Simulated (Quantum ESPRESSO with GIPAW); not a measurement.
# Strain and the 15N shielding in Be3N2

GIPAW runs (PBEsol, plane-wave PAW from pslibrary 1.0.0 recipes, cutoffs 55 and 340 Ry, one 9×9×9 mesh for all shielding runs; Quantum ESPRESSO with GIPAW, a patched development version; no spin-orbit coupling, no macroscopic shape term) on Be3N2, space group R3m before straining. The cell below is strained equally along all axes, and the atoms are relaxed in pw.x at each strain, zero included.

```xyz
5
Lattice="1.4198 0.8197 4.8662 -1.4198 0.8197 4.8662 0.0000 -1.6394 4.8662" Properties=species:S:1:pos:R:3 pbc="T T T"
N     0.0000    0.0000   10.3421
N     0.0000    0.0000    2.9803
Be    0.0000    0.0000    1.2979
Be    0.0000    0.0000    4.6360
Be    0.0000    0.0000   12.5410
```

The cell is a computed entry of the Materials Project; it need not be the form that is stable at ambient conditions.

The bonds are those of N(1) (atom 1; bound to Be6). One row is withheld.

| strain (%) | mean bond (Å) | σ_iso N(1) (ppm) | σ_iso N(2) (ppm) | σ_iso Be(1) (ppm) | σ_iso Be(2) (ppm) | span N(1) (ppm) |
| --- | --- | --- | --- | --- | --- | --- |
| -2 | 1.7723 | 217.54 | 157.74 | 91.095 | 90.191 | 18.5 |
| -1.5 | 1.7817 | 214.47 | 155.63 | 91.142 | 90.239 | 18.2 |
| -1 | 1.7912 | ? | ? | ? | ? | ? |
| 0 | 1.8101 | 205.17 | 149.39 | 91.251 | 90.372 | 17.0 |
| +0.5 | 1.8195 | 201.94 | 147.23 | 91.286 | 90.412 | 16.6 |
| +1 | 1.8290 | 198.69 | 145.08 | 91.316 | 90.449 | 16.2 |
| +2 | 1.8479 | 191.98 | 140.67 | 91.374 | 90.514 | 15.2 |

**Task.** Fit σ_iso of N(1) against strain, judge whether a straight line is enough, and predict the withheld row at -1 %.

1. With n = 6: Σx = 0.000, Σy = 1229.79, Σx² = 11.5000, Σxy = -73.165.

2. Slope b = (nΣxy − ΣxΣy)/(nΣx² − (Σx)²) = -6.36 ppm per %, intercept a = (Σy − bΣx)/n = 204.97 ppm.

3. Residuals (run less line), in the order of the table: -0.15, -0.04, +0.20, +0.16, +0.09, -0.26 ppm. They bend in one sense; the largest is 1.0 % of the range of σ, so a line serves for most purposes and a parabola takes up the rest: σ = 205.16 − 6.382 x − 0.102 x², with residuals of 0.03 ppm or less.

4. At -1 % (inside the fitted range) the line gives 211.33 ppm and the parabola 211.44 ppm.

5. The run gives:

| strain (%) | mean bond (Å) | σ_iso N(1) (ppm) | σ_iso N(2) (ppm) | σ_iso Be(1) (ppm) | σ_iso Be(2) (ppm) | span N(1) (ppm) |
| --- | --- | --- | --- | --- | --- | --- |
| -1 | 1.7912 | 211.41 | 153.56 | 91.181 | 90.286 | 17.9 |

Prediction less run: the line misses by -0.08 ppm, the parabola by +0.03 ppm. By the parabola, a strain of +1 % changes σ of N(1) by -6.48 ppm and one of −1 % by +6.28 ppm; the mean slope is -6.36 ppm per %, or 3.4 ppm for 0.01 Å of mean bond length. The shift moves the opposite way, scaled by the slope of a reference line. Over the table σ of N(2) goes from 157.74 to 140.67 ppm. Over the table σ of Be(1) goes from 91.09 to 91.37 ppm. Over the table σ of Be(2) goes from 90.19 to 90.51 ppm. Zero strain is the database's lattice with relaxed atoms, not this functional's rest cell, and neither cutoff nor mesh was tested for the slopes. The omitted shape term, common to all sites, changes with strain too. This build of gipaw.x prints that it is not audited and that its numbers are no references by themselves. The relaxations ran on cheaper settings and stop at small residual forces, which adds noise that small residuals can't be told from. pw.x warned of eigenvalues not converged in some cycles of these runs, which then met the threshold.

Wall times in the study that this comes from, which may hold more runs than are used here (PBEsol, Be3N2, 5 atoms, k-mesh 9×9×9, cutoff 55 Ry), all on 4 MPI ranks of Arm Neoverse V1, shared host:

| program | run | runs | wall time |
| --- | --- | --- | --- |
| Quantum ESPRESSO's pw.x | SCF | 7 | 71 to 95 s each |
| Quantum ESPRESSO's gipaw.x | NMR shieldings | 7 | 6.2 to 6.5 min each |

Each time is that of one step. Some steps read the files of earlier runs, which need not all be listed here.

[Banner, clock, file and message-heading lines were taken out of the pw.x and gipaw.x logs.]

[Logs are printed without paths, hosts, clocks, repeated set-up lines and the standing remarks that a program may print on its own settings, such as how far it seeks lower states.]

[Hosts, paths, dates, database ids (printed as entryN), source tags and the programs' standing remarks are cut or masked in the printed files.]

[This study's Quantum ESPRESSO runs used a patched development version (8.0dev).]
